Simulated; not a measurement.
# Phonons of TlSe (Pm-3m) against volume

Aim: how the phonons of TlSe (Pm-3m) shift with volume, and the thermal expansion that follows.

Program: an electronic-structure code. Level of theory: DFT PBEsol, scalar-relativistic, plane waves, PAW; PAW set soft_1. Results are calculated unless marked as measured.

### 1. Set-up

The structure is cubic, space group Pm-3m (No. 221). The conventional cell has a = 3.652 Å, b = 3.652 Å, c = 3.652 Å, α = 90.00°, β = 90.00°, γ = 90.00°. Nearest to Tl lie 8 Se at 3.16 Å. Nearest to Se lie 8 Tl at 3.16 Å. Farther neighbours and most contacts between anions are not listed.

### 2. The dispersion

The cell comes from relaxations at this level that are not shown. Stability and thermal properties need the whole zone. Linear response on a 4×4×4 q mesh gives force constants as far as a supercell of that size would.

Input file input.yaml:

```yaml
crystal:
  lattice:
    - [3.6518677249, 0.0, 0.0]
    - [0.0, 3.6518677249, 0.0]
    - [0.0, 0.0, 3.6518677249]
  atoms:
    - { symbol: Tl, position: [0.5, 0.5, 0.5] }
    - { symbol: Se, position: [0.0, 0.0, 0.0] }
kpoints:
  mp_grid: { grid: [12, 12, 12] }
hamiltonian:
  xc: pbesol
  pseudopotentials: { kind: paw, paw: { folder: soft_1 }, xc_functional: pbe }
scf:
  occupations: { method: methfessel_paxton, width: 0.2 }
output:
  eigenvalues: true
phonons:
  method: dfpt
  qmesh: [4, 4, 4]
  temperatures: { t_max: 1000, t_step: 50 }
  qpath:
    path:
      - [[0.0, 0.0, 0.0], [0.0, 0.5, 0.0], [0.5, 0.5, 0.0], [0.0, 0.0, 0.0], [0.5, 0.5, 0.5], [0.0, 0.5, 0.0]]
      - [[0.5, 0.5, 0.5], [0.5, 0.5, 0.0]]
    npoints: 10
```

On the command line:

```console
dft run input.yaml --threads 4 --pin off --max-ram 10240MiB --backend cpu --events-out ev --progress --plain --runs-dir out
```

Numbers of over 12 decimals in the logs are rounded to 6 here.

Output:

```text
Engine: dft, aarch64-unknown-linux-gnu
Pseudopotentials: kind: paw
Pseudopotential: Tl, paw, valence charge 13, recommended cutoff 420 eV (normal), soft_1/Tl.paw
Pseudopotential: Se, paw, valence charge 16, recommended cutoff 420 eV (normal), soft_1/Se.paw
Functional definition: PBEsol
  exchange = pbesol_x
  correlation = pbesol_c
Crystal: 2 atoms, lattice volume = 48.702 Å³
Basis set: ecut = 420 eV, 949 PW (Γ), exchange–correlation on 50×50×50 points (8 copies of the dense FFT grid, shifted against one another)
Bands: 19, of which v1, the nominal top of the filled ones, is band 15 counted from 1 (14 counted from 0)
Symmetry: 48 space group operations
k-points: 84 of 1728
Non-local potential: Tl, projectors of the file, l = 0: 2, l = 1: 2, l = 2: 2, l = 3: 1
Non-local potential: Se, projectors of the file, l = 0: 2, l = 1: 2, l = 2: 3, l = 3: 1
PAW form: soft (Blöchl's): semilocal exchange-correlation on the pseudo side does not see the compensation charge
PAW frozen core: Tl, regenerated for the run's functional, and the local potential with it (the file was generated under x = pbe(κ = 0.804, μ = 0.219515), c = pbe(β = 0.066725))
PAW frozen core: Se, regenerated for the run's functional, and the local potential with it (the file was generated under x = pbe(κ = 0.804, μ = 0.219515), c = pbe(β = 0.066725))
PAW one-centre angular grid: Tl, 590 points (default); XC on 64 Gauss nodes
PAW one-centre angular grid: Se, 590 points (default); XC on 64 Gauss nodes
Initial density: superposition of atomic densities (chi_scale 0.1, normalization cell, long waves kept (reshape's long-wave potential 0.00 eV rms))
Initial wavefunctions: pseudopotential atomic-orbital guess
Functional: x = pbesol(κ = 0.804, μ = 0.123457), c = pbesol(β = 0.046)
SCF iter   1: F=—  HF=-16722.746998 eV  |F-HF|=—  |Δ(HF+E_count)|=         —  Δρ=4.46e-2  dr2=1.88e0  ethr=3.10e-3  ⟨swp⟩=5.6  Hψ=7325  notcnv=0
preconditioner: auto → Kerker (q_TF=auto, 2.502 Å⁻¹)  [metal: Δε(μ)=0.066 eV  Ē_g=13.943 eV  σ=0.200 eV  W_gap=0.27  n_scr=18 (ndim 8)  ℏωp=23.2 eV  f_vac=0.000  D(μ)=1.60/eV (n_scr^D=18)]
SCF iter   2: F=—  HF=-16722.253380 eV  |F-HF|=—  |Δ(HF+E_count)|=   4.94e-1  S|Δr|=    0.00e0  Δρ=2.24e-2  dr2=4.50e-1  ethr=3.10e-3  ⟨swp⟩=2.9  Hψ=3514  notcnv=0  defer=2
SCF iter   3: F=—  HF=-16722.077069 eV  |F-HF|=—  |Δ(HF+E_count)|=   1.76e-1  S|Δr|=    0.00e0  Δρ=5.35e-3  dr2=1.56e-2  ethr=1.55e-3  ⟨swp⟩=3.0  Hψ=3183  notcnv=0  defer=2
SCF iter   4: F=—  HF=-16722.069787 eV  |F-HF|=—  |Δ(HF+E_count)|=   7.28e-3  S|Δr|=    0.00e0  Δρ=1.63e-3  dr2=7.41e-4  ethr=5.37e-5  ⟨swp⟩=2.0  Hψ=3801  notcnv=0  defer=1
SCF iter   5: F=—  HF=-16722.069865 eV  |F-HF|=—  |Δ(HF+E_count)|=   7.76e-5  S|Δr|=    0.00e0  Δρ=3.84e-4  dr2=9.01e-5  ethr=2.55e-6  ⟨swp⟩=2.0  Hψ=2117  notcnv=0  defer=1
SCF iter   6: F=—  HF=-16722.069848 eV  |F-HF|=—  |Δ(HF+E_count)|=   1.63e-5  S|Δr|=    0.00e0  Δρ=1.31e-4  dr2=1.06e-5  ethr=3.11e-7  ⟨swp⟩=2.0  Hψ=2015  notcnv=0  defer=1
SCF iter   7: F=—  HF=-16722.069844 eV  |F-HF|=—  |Δ(HF+E_count)|=   4.72e-6  S|Δr|=    0.00e0  Δρ=1.38e-5  dr2=6.06e-8  ethr=3.64e-8  ⟨swp⟩=2.0  Hψ=2402  notcnv=0  defer=1
SCF iter   8: F=—  HF=-16722.069852 eV  |F-HF|=—  |Δ(HF+E_count)|=   8.67e-6  S|Δr|=    0.00e0  Δρ=2.68e-6  dr2=3.51e-9  ethr=2.09e-10  ⟨swp⟩=2.0  Hψ=2738  notcnv=0  defer=1
SCF iter   9: F=—  HF=-16722.069852 eV  |F-HF|=—  |Δ(HF+E_count)|=  2.73e-10  S|Δr|=    0.00e0  Δρ=6.76e-7  dr2=3.66e-10  ethr=1.21e-11  ⟨swp⟩=2.0  Hψ=2822  notcnv=0  defer=1
SCF iter  10: F=—  HF=-16722.069852 eV  |F-HF|=—  |Δ(HF+E_count)|=  1.49e-10  S|Δr|=    0.00e0  Δρ=1.57e-7  dr2=1.30e-11  ethr=1.26e-12  ⟨swp⟩=2.0  Hψ=2821  notcnv=0  defer=1
SCF iter  11: F=-16722.069852 eV  HF=-16722.069852 eV  |F-HF|=0.00e0  |Δ(HF+E_count)|=  3.64e-12  S|Δr|=    0.00e0  Δρ=2.87e-8  dr2=4.36e-13  ethr=1.00e-12  ⟨swp⟩=5.1  Hψ=6188  notcnv=0
SCF 1 converged in 11 iterations: F = -16722.069852 eV  dr2 = 4.36e-13
  greatest PAW one-centre occupation: 1.000 electrons in one spin orbital (limit 2), on the Se atom at site 1 (counted from 0), in its partial waves of l = 2
phonons: the bands overlap, so this run is a metal and interpolates without the dipole-dipole term. If the crystal is really an insulator or semiconductor, its LO-TO splitting is missing
NSCF: frozen V_eff on 84 k-points
WARN: eigensolver did not converge in 2 slots of this pass, the one above among them; of largest residual over every band (k=81): 1 band(s) unlocked (lowest unlocked band 18, counted from 0; max residual 2.28e-5 eV among the unlocked bands, 2.28e-5 eV over every band); of lowest unlocked band (k=80): band 18
NSCF: frozen V_eff on 196 k-points
DFPT response loops at q = (0, 0, 0) (fractional): preconditioner auto → Kerker (q_TF=auto, 2.502 Å⁻¹) (partly filled bands, converged f_vac=0.000); β = 1.00, the filter's whole step (`scf.mixing.beta` (0.50) is not read by the response loops under this deck's `scf.mixing.preconditioner`; to damp them name `kerker` or `kerker_dos`, under which they read `scf.mixing.beta`, and type it under 1.00, their step now; both keys bind the ground state too); Broyden in place of MSR1
NSCF: frozen V_eff on 1176 k-points
DFPT response loops at q = (0, 0, 0.25) (fractional): mixed as the last ones told, above
NSCF: frozen V_eff on 686 k-points
DFPT response loops at q = (0, 0, -0.5) (fractional): mixed as the last ones told, above
NSCF: frozen V_eff on 2016 k-points
DFPT response loops at q = (0, 0.25, 0.25) (fractional): mixed as the last ones told, above
NSCF: frozen V_eff on 1176 k-points
DFPT response loops at q = (0, 0.25, -0.5) (fractional): mixed as the last ones told, above
NSCF: frozen V_eff on 686 k-points
DFPT response loops at q = (0, -0.5, -0.5) (fractional): mixed as the last ones told, above
NSCF: frozen V_eff on 1872 k-points
DFPT response loops at q = (0.25, 0.25, 0.25) (fractional): mixed as the last ones told, above
NSCF: frozen V_eff on 2016 k-points
DFPT response loops at q = (0.25, 0.25, -0.5) (fractional): mixed as the last ones told, above
NSCF: frozen V_eff on 1176 k-points
DFPT response loops at q = (0.25, -0.5, -0.5) (fractional): mixed as the last ones told, above
NSCF: frozen V_eff on 392 k-points
DFPT response loops at q = (-0.5, -0.5, -0.5) (fractional): mixed as the last ones told, above
SCF converged after 11 iterations
Stability not checked: this state was not tested for a lower state beside it, because cold or Methfessel-Paxton smearing, or corrected tetrahedra, fill the levels in a way that the test cannot read (fill_not_monotonic; see scf.lower_state_search)
Free energy (F): -16722.069852 eV
Harris-Foulkes:  -16722.069852 eV  (|F-HF|=0.00e0)
Internal energy: -16722.067171 eV  (E = F + TS)
E sigma→0 (E₀):  -16722.069182 eV
Entropy (-TS):   -0.002681 eV (-1.341 meV/atom)
Fermi energy:    9.787211 eV
--- Per-component energies (eV) ---
  E_band       = -339.169215
  E_kinetic    = 377.121152
  E_local      = -3236.627784  (includes V_loc(G=0)·N_el)
  E_nonlocal   = -34.456066
  E_hartree    = 1599.985027
  E_xc         = -268.355551
  E_vxc        = -212.959708  (∫ρ·V_xc dr)
  E_paw        = -12125.671495  (= ΣΔE_a)
  E_vpaw       = -432.216462  (= ΣTr[D̂ρ^β])
  E_aug_tail   = -0.000398  (compensation charges beyond the density's cutoff)
  E_ewald      = -3035.108841
  E_core_change = 1.046784  (= ΣΔE_core)
  E_smearing   = -0.002681  (= −TS)
  E_closure    = 0.000000  (closes the sum)
  Σ components = -16722.069852   (vs F -16722.069852, Δ=0.00e0)
--- Band table (eV; the first three rows and the last of 84) ---
  k-point 0: bands = [... 11 lower, 5.3015, 8.5938, 8.5938, 8.5938, 15.9018, 15.9018, 18.6285, 18.6285]
  k-point 1: bands = [... 11 lower, 5.0817, 8.6604, 8.6604, 8.6870, 15.9366, 16.0520, 18.3014, 18.3709]
  k-point 2: bands = [... 11 lower, 4.5291, 8.8507, 8.8507, 8.9387, 15.8401, 16.0382, 17.7053, 17.7053]
  k-point 83: bands = [... 11 lower, 7.0179, 7.7337, 7.7337, 7.7337, 10.5592, 10.5592, 10.5592, 25.5504]
--- Phonons (Γ-DFPT): 2 representative perturbations + reference (Σ response iterations 6) ---
  ASR residual: 1.847e-5 → 0.000e0 eV/Å²; symmetrization residual: 1.330e-5 eV/Å²
  ASR residual per site (eV/Å²): 6.21e-6 1.85e-5
  Γ frequencies (cm⁻¹): 0.00 0.00 0.00 48.01 48.01 48.01
--- Phonons (arbitrary-q DFPT): 10 irreducible q on the 4×4×4 mesh ---
  q = [0.0000, 0.0000, 0.0000] (star 1, of the zone-centre solve; hermiticity 5.51e-5, symmetrization 3.76e-11): -0.00 -0.00 0.00 48.01 48.01 48.01
  q = [0.0000, 0.0000, 0.2500] (star 6, 4 solved perturbations in 1848 linear systems a pass and spin channel, the states on 588 of 1728 k-point pairs; hermiticity 1.26e-5, symmetrization 7.02e-12): -26.41 -26.41 27.41 27.41 54.16 76.42
  q = [0.0000, 0.0000, -0.5000] (star 3, 4 solved perturbations in 1078 linear systems a pass and spin channel, the states on 343 of 1728 k-point pairs; hermiticity 2.05e-13, symmetrization 1.49e-11): -7.85 -7.85 30.63 30.63 75.53 81.51
  q = [0.0000, 0.2500, 0.2500] (star 12, 4 solved perturbations in 3108 linear systems a pass and spin channel, the states on 1008 of 1728 k-point pairs; hermiticity 1.03e-5, symmetrization 5.47e-13): -63.68 25.52 38.02 55.57 67.34 87.99
  q = [0.0000, 0.2500, -0.5000] (star 12, 6 solved perturbations on 588 of 1728 k-point pairs; hermiticity 6.18e-6, symmetrization 1.36e-13): -69.17 26.35 40.51 60.48 82.86 94.36
  q = [0.0000, -0.5000, -0.5000] (star 3, 4 solved perturbations in 1078 linear systems a pass and spin channel, the states on 343 of 1728 k-point pairs; hermiticity 5.64e-6, symmetrization 2.55e-13): -94.77 18.78 51.77 51.77 114.23 114.23
  q = [0.2500, 0.2500, 0.2500] (star 8, 2 solved perturbations on 936 of 1728 k-point pairs; hermiticity 7.71e-6, symmetrization 4.74e-12): 43.95 43.95 44.73 61.25 80.24 80.24
  q = [0.2500, 0.2500, -0.5000] (star 12, 4 solved perturbations in 3108 linear systems a pass and spin channel, the states on 1008 of 1728 k-point pairs; hermiticity 1.06e-5, symmetrization 5.69e-12): 39.91 50.84 55.35 67.12 73.23 96.21
  q = [0.2500, -0.5000, -0.5000] (star 6, 4 solved perturbations in 1848 linear systems a pass and spin channel, the states on 588 of 1728 k-point pairs; hermiticity 8.10e-6, symmetrization 2.56e-12): 48.93 56.23 56.23 62.65 101.82 101.82
  q = [-0.5000, -0.5000, -0.5000] (star 1, 2 solved perturbations on 196 of 1728 k-point pairs; hermiticity 8.71e-13, symmetrization 6.44e-11): 62.70 62.70 62.70 87.05 87.05 87.05
  sum rule: each row above includes the acoustic sum rule's correction from the zone centre's row sums; it moved no ω² by more than (0.25 cm⁻¹)²
  mesh force constants: q→R imaginary residual 2.57e-18; ASR residual 1.847e-5 → 0.000e0 eV/Å²; symmetrization residual 1.554e-15 eV/Å²
  interpolated dispersion: 62 rows × 6 modes
  density of states and harmonic sums: on the 20×20×20 q-mesh, interpolated from the force constants of a 4×4×4 supercell (no non-analytic term)
  largest difference from the sums on the solved wave vectors: F 2.29e-2 eV, S 2.40e-5 and C_V 3.97e-6 eV/K
  zero-point energy: 0.019274 eV/cell   skipped modes (ω ≤ 0): 214, of them read as no rigid motion or as one in doubt: 211 (7.369e-1 modes/cell left out, lowest -94.77 cm⁻¹)   left out of the sums: 1.23e-1 of the cell's modes: C_V's classical limit lies that fraction below 3 k_B per atom; for a crystal, a wire or a layer, F and S can be off by more, and a phonons.interpolated_qmesh denser along its periods is the remedy for the sampling
```

Run time: 7.8 min. Hardware: 4 threads of Arm Neoverse V1, shared host; peak memory 2.2 GiB.

Numbers from this step:

- volume per atom: 24.35 Å³
- gap on the k-mesh: 0 eV
- sum-rule residual before enforcement: 1.85e-5 eV/Å²
- lowest frequency on the path: -94.77 cm⁻¹
- point group: m-3m
- highest frequency on the path or at a solved wavevector: 114.2 cm⁻¹
- highest optical mode at the zone centre (no LO-TO term): 48.01 cm⁻¹
- lowest optical zone-centre mode: 48.01 cm⁻¹
- lowest mode on the q mesh (acoustic modes at Γ apart): -94.77 cm⁻¹

Frequencies (cm⁻¹) solved at each irreducible wavevector; negative means imaginary. Frequencies by wavevector, by row:

| q in reciprocal lattice units | star | mode 1 | mode 2 | mode 3 | mode 4 | mode 5 | mode 6 |
| --- | --- | --- | --- | --- | --- | --- | --- |
| 0 0 0 | 1 | 0 | 0 | 0 | 48 | 48 | 48 |
| 0 0 0.25 | 6 | -26.4 | -26.4 | 27.4 | 27.4 | 54.2 | 76.4 |
| 0 0 -0.5 | 3 | -7.8 | -7.8 | 30.6 | 30.6 | 75.5 | 81.5 |
| 0 0.25 0.25 | 12 | -63.7 | 25.5 | 38 | 55.6 | 67.3 | 88 |
| 0 0.25 -0.5 | 12 | -69.2 | 26.4 | 40.5 | 60.5 | 82.9 | 94.4 |
| 0 -0.5 -0.5 | 3 | -94.8 | 18.8 | 51.8 | 51.8 | 114.2 | 114.2 |
| 0.25 0.25 0.25 | 8 | 44 | 44 | 44.7 | 61.2 | 80.2 | 80.2 |
| 0.25 0.25 -0.5 | 12 | 39.9 | 50.8 | 55.4 | 67.1 | 73.2 | 96.2 |
| 0.25 -0.5 -0.5 | 6 | 48.9 | 56.2 | 56.2 | 62.6 | 101.8 | 101.8 |
| -0.5 -0.5 -0.5 | 1 | 62.7 | 62.7 | 62.7 | 87 | 87 | 87 |

Symmetry leaves 10 wavevectors to solve. The lowest mode among them, the acoustic zeros apart, lies at q = (0, -0.5, -0.5) and is imaginary, 94.8i cm⁻¹, so the energy falls along it.

### 3. Relaxing at another volume, volume ratio 0.97

The volume is scaled by 0.97 and held; symmetry leaves nothing to relax, so this is a single point. The modes can then be followed against volume.

input.yaml, the sections that differ from step 2:

```yaml
crystal:
  lattice:
    - [3.61497765, 0.0, 0.0]
    - [0.0, 3.61497765, 0.0]
    - [0.0, 0.0, 3.61497765]
  atoms:
    - { symbol: Tl, position: [0.5, 0.5, 0.5] }
    - { symbol: Se, position: [0.0, 0.0, 0.0] }
output:
  forces: true
  stress: true
  eigenvalues: true
# kpoints, hamiltonian, scf: as in step 2
# phonons: removed
```

Output:

```text
[...]
Crystal: 2 atoms, lattice volume = 47.241 Å³
Basis set: ecut = 420 eV, 925 PW (Γ), exchange–correlation on 50×50×50 points (8 copies of the dense FFT grid, shifted against one another)
Bands: 19, of which v1, the nominal top of the filled ones, is band 15 counted from 1 (14 counted from 0)
Symmetry: 48 space group operations
[...]
k-points: 84 of 1728
[...]
--- Band table (eV; the first three rows and the last of 84) ---
  k-point 0: bands = [... 11 lower, 5.8503, 9.0224, 9.0224, 9.0224, 16.3768, 16.3768, 19.3571, 19.3571]
  k-point 1: bands = [... 11 lower, 5.6033, 9.0927, 9.0927, 9.1349, 16.4096, 16.5554, 19.0015, 19.0788]
  k-point 2: bands = [... 11 lower, 4.9944, 9.2939, 9.2939, 9.4224, 16.4464, 16.5053, 18.3659, 18.3659]
  k-point 83: bands = [... 11 lower, 7.5655, 8.1622, 8.1622, 8.1622, 10.9490, 10.9490, 10.9490, 26.4007]
[key lines of the parts left out:]
SCF converged after 8 iterations
Free energy (F): -16722.062513 eV
Fermi energy:    10.296779 eV
P = ⅓ Tr σ = 1.6626 GPa (16.626 kbar)
```

The job ended after 1.7 s (4 threads; peak memory 0.38 GiB; 6 s of CPU time).

Numbers from this step:

```yaml
pressure: 1.663 GPa
volume_per_atom: 23.62 Å³
```

The run ends at a pressure of 1.66 GPa.

### 4. Phonons at the other volume, volume ratio 0.97

The phonons are repeated at this volume on the same k and q meshes.

input.yaml, the sections that differ from step 3:

```yaml
output:
  eigenvalues: true
phonons:
  method: dfpt
  qmesh: [4, 4, 4]
  temperatures: { t_max: 1000, t_step: 50 }
  qpath:
    path:
      - [[0.0, 0.0, 0.0], [0.0, 0.5, 0.0], [0.5, 0.5, 0.0], [0.0, 0.0, 0.0], [0.5, 0.5, 0.5], [0.0, 0.5, 0.0]]
      - [[0.5, 0.5, 0.5], [0.5, 0.5, 0.0]]
    npoints: 10
# crystal, kpoints, hamiltonian, scf: as in step 3
```

Output:

```text
[...]
Crystal: 2 atoms, lattice volume = 47.241 Å³
Basis set: ecut = 420 eV, 925 PW (Γ), exchange–correlation on 50×50×50 points (8 copies of the dense FFT grid, shifted against one another)
Bands: 19, of which v1, the nominal top of the filled ones, is band 15 counted from 1 (14 counted from 0)
Symmetry: 48 space group operations
k-points: 84 of 1728
[...]
SCF iter   1: F=—  HF=-16722.712138 eV  |F-HF|=—  |Δ(HF+E_count)|=         —  Δρ=4.47e-2  dr2=1.80e0  ethr=3.10e-3  ⟨swp⟩=5.5  Hψ=7393  notcnv=0
[...]
SCF iter  10: F=-16722.062513 eV  HF=-16722.062513 eV  |F-HF|=1.09e-11  |Δ(HF+E_count)|=  7.28e-11  S|Δr|=    0.00e0  Δρ=1.31e-7  dr2=8.35e-12  ethr=1.00e-12  ⟨swp⟩=3.8  Hψ=7391  notcnv=0
SCF 1 converged in 10 iterations: F = -16722.062513 eV  dr2 = 8.35e-12
[...]
NSCF: frozen V_eff on 84 k-points
[...]
SCF converged after 10 iterations
[...]
Free energy (F): -16722.062513 eV
[...]
Internal energy: -16722.060842 eV  (E = F + TS)
E sigma→0 (E₀):  -16722.062095 eV
Entropy (-TS):   -0.001671 eV (-0.836 meV/atom)
Fermi energy:    10.296785 eV
[...]
--- Band table (eV; the first three rows and the last of 84) ---
  k-point 0: bands = [... 11 lower, 5.8503, 9.0224, 9.0224, 9.0224, 16.3768, 16.3768, 19.3571, 19.3571]
  k-point 1: bands = [... 11 lower, 5.6033, 9.0927, 9.0927, 9.1349, 16.4096, 16.5554, 19.0015, 19.0788]
  k-point 2: bands = [... 11 lower, 4.9944, 9.2939, 9.2939, 9.4224, 16.4464, 16.5053, 18.3659, 18.3659]
  k-point 83: bands = [... 11 lower, 7.5655, 8.1622, 8.1622, 8.1622, 10.9490, 10.9490, 10.9490, 26.4007]
[...]
ASR residual: 4.182e-5 → 0.000e0 eV/Å²; symmetrization residual: 7.859e-6 eV/Å²
  ASR residual per site (eV/Å²): 4.18e-5 6.65e-6
  Γ frequencies (cm⁻¹): 0.00 0.00 0.00 57.94 57.94 57.94
--- Phonons (arbitrary-q DFPT): 10 irreducible q on the 4×4×4 mesh ---
[...]
interpolated dispersion: 62 rows × 6 modes
[...]
```

It took 7.8 min on 4 threads; peak memory 2.2 GiB.

This step gave:

```yaml
sum_rule_residual_before_enforcement: 4.18e-5 eV/Å²
lowest_frequency_on_the_path: -93.94 cm⁻¹
highest_frequency_on_the_path_or_at_a_solved_wavevector: 123.3 cm⁻¹
highest_optical_mode_at_the_zone_centre_no_lo_to_term: 57.94 cm⁻¹
lowest_optical_zone_centre_mode: 57.94 cm⁻¹
lowest_mode_on_the_q_mesh_acoustic_modes_at_gamma_apart: -93.94 cm⁻¹
```

Frequencies (cm⁻¹) solved at each irreducible wavevector; negative means imaginary. Frequencies by wavevector, by row:

```csv
q in reciprocal lattice units,star,mode 1,mode 2,mode 3,mode 4,mode 5,mode 6
0 0 0,1,0,0,0,57.9,57.9,57.9
0 0 0.25,6,-17.8,-17.8,35.1,35.1,58.3,87.3
0 0 -0.5,3,18.6,18.6,34.8,34.8,81,91.4
0 0.25 0.25,12,-60.4,29.7,40.5,61,76,97.5
0 0.25 -0.5,12,-66.9,30.7,43.5,64.3,91.4,104.7
0 -0.5 -0.5,3,-93.9,23.4,54.5,54.5,123.3,123.3
0.25 0.25 0.25,8,47.3,47.3,51.5,70.5,89.3,89.3
0.25 0.25 -0.5,12,42.6,55.2,60.4,76.3,80.4,105.4
0.25 -0.5 -0.5,6,53.1,59.6,59.6,72,110.8,110.8
-0.5 -0.5 -0.5,1,67.3,67.3,67.3,95.5,95.5,95.5
```

The highest optical mode at the zone centre (no LO-TO term) is 57.9 cm⁻¹, +9.9 cm⁻¹ against the base run.

[end of part 1 of 2]

[Logs are printed without paths, hosts, clocks, repeated set-up lines and the standing remarks that a program may print on its own settings, such as how far it seeks lower states.]

[Hosts, paths, dates, database ids (printed as entryN), source tags and the programs' standing remarks are cut or masked in the printed files.]
